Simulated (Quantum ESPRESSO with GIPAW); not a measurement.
# From a shielding tensor to span, skew and asymmetry: 71Ga in GaS

A GIPAW calculation (PBEsol, plane-wave PAW, Quantum ESPRESSO with GIPAW in a patched development version; no macroscopic shape term) gives this shielding tensor, in ppm and Cartesian axes, for one Ga site of GaS (atom 1; GaS3; site symmetry 3m):

```
   1370.85        0.00        0.00
      0.00     1370.85        0.00
      0.00        0.00     1448.90
```

The cell is the P6_3/mmc form of a database entry, atoms relaxed, static and at 0 K.

**Task.** Find the isotropic shielding, the principal values, span and skew, and the reduced anisotropy and asymmetry.

1. The isotropic value is a third of the trace: (1370.85 + 1370.85 + 1448.90) / 3 = 1396.9 ppm.

2. Line positions depend to first order on the symmetric part alone, (σ + σᵀ)/2, which here differs from the tensor by rounding at most. Less the isotropic value it is

```
    -26.02        0.00        0.00
      0.00      -26.02        0.00
      0.00        0.00       52.03
```

3. For this traceless matrix D, let p = tr(D²)/6 = 676.9 and q = det(D)/2 = 17610. With φ = arccos(q / p^(3/2)) / 3 = 0.00°, the eigenvalues are 2√p cos(φ + 120°·m): 52.0, -26.0 and -26.0. So σ11 = 1370.8, σ22 = 1370.8 and σ33 = 1448.9 ppm.

4. Span Ω = σ33 − σ11 = 78.1 ppm. Skew κ = 3(σ_iso − σ22)/Ω = 1.00.

5. In the Haeberlen order, zz is the value farthest from σ_iso (1448.9), yy the nearest (1370.8). The reduced anisotropy is σ_zz − σ_iso = 52.0 ppm and η = (σ_yy − σ_xx)/(σ_zz − σ_iso) = 0.00. η = 0 and κ = ±1 follow from the axis through the site.

6. From the shielding alone, a static powder pattern of a rigid site is 78.1 ppm wide, with its peak 78.1 ppm from the most shielded edge; the quadrupolar coupling of this nucleus reshapes it and can swamp it.

Wall times in the study that this comes from, which may hold more runs than are used here (PBEsol, GaS, 8 atoms, k-mesh 11×11×3, cutoff 70 Ry), all on 8 MPI ranks of Arm Neoverse V2, shared host:

| program | run | wall time |
| --- | --- | --- |
| Quantum ESPRESSO's pw.x | SCF | 92 s |
| Quantum ESPRESSO's gipaw.x | NMR shieldings | 27 min |

Each time is that of one step. Some steps read the files of earlier runs, which need not all be listed here.

[Banner, clock, file and message-heading lines were taken out of the pw.x and gipaw.x logs.]

[Logs are printed without paths, hosts, clocks, repeated set-up lines and the standing remarks that a program may print on its own settings, such as how far it seeks lower states.]

[Hosts, paths, dates, database ids (printed as entryN), source tags and the programs' standing remarks are cut or masked in the printed files.]

[This study's Quantum ESPRESSO runs used a patched development version (8.0dev).]
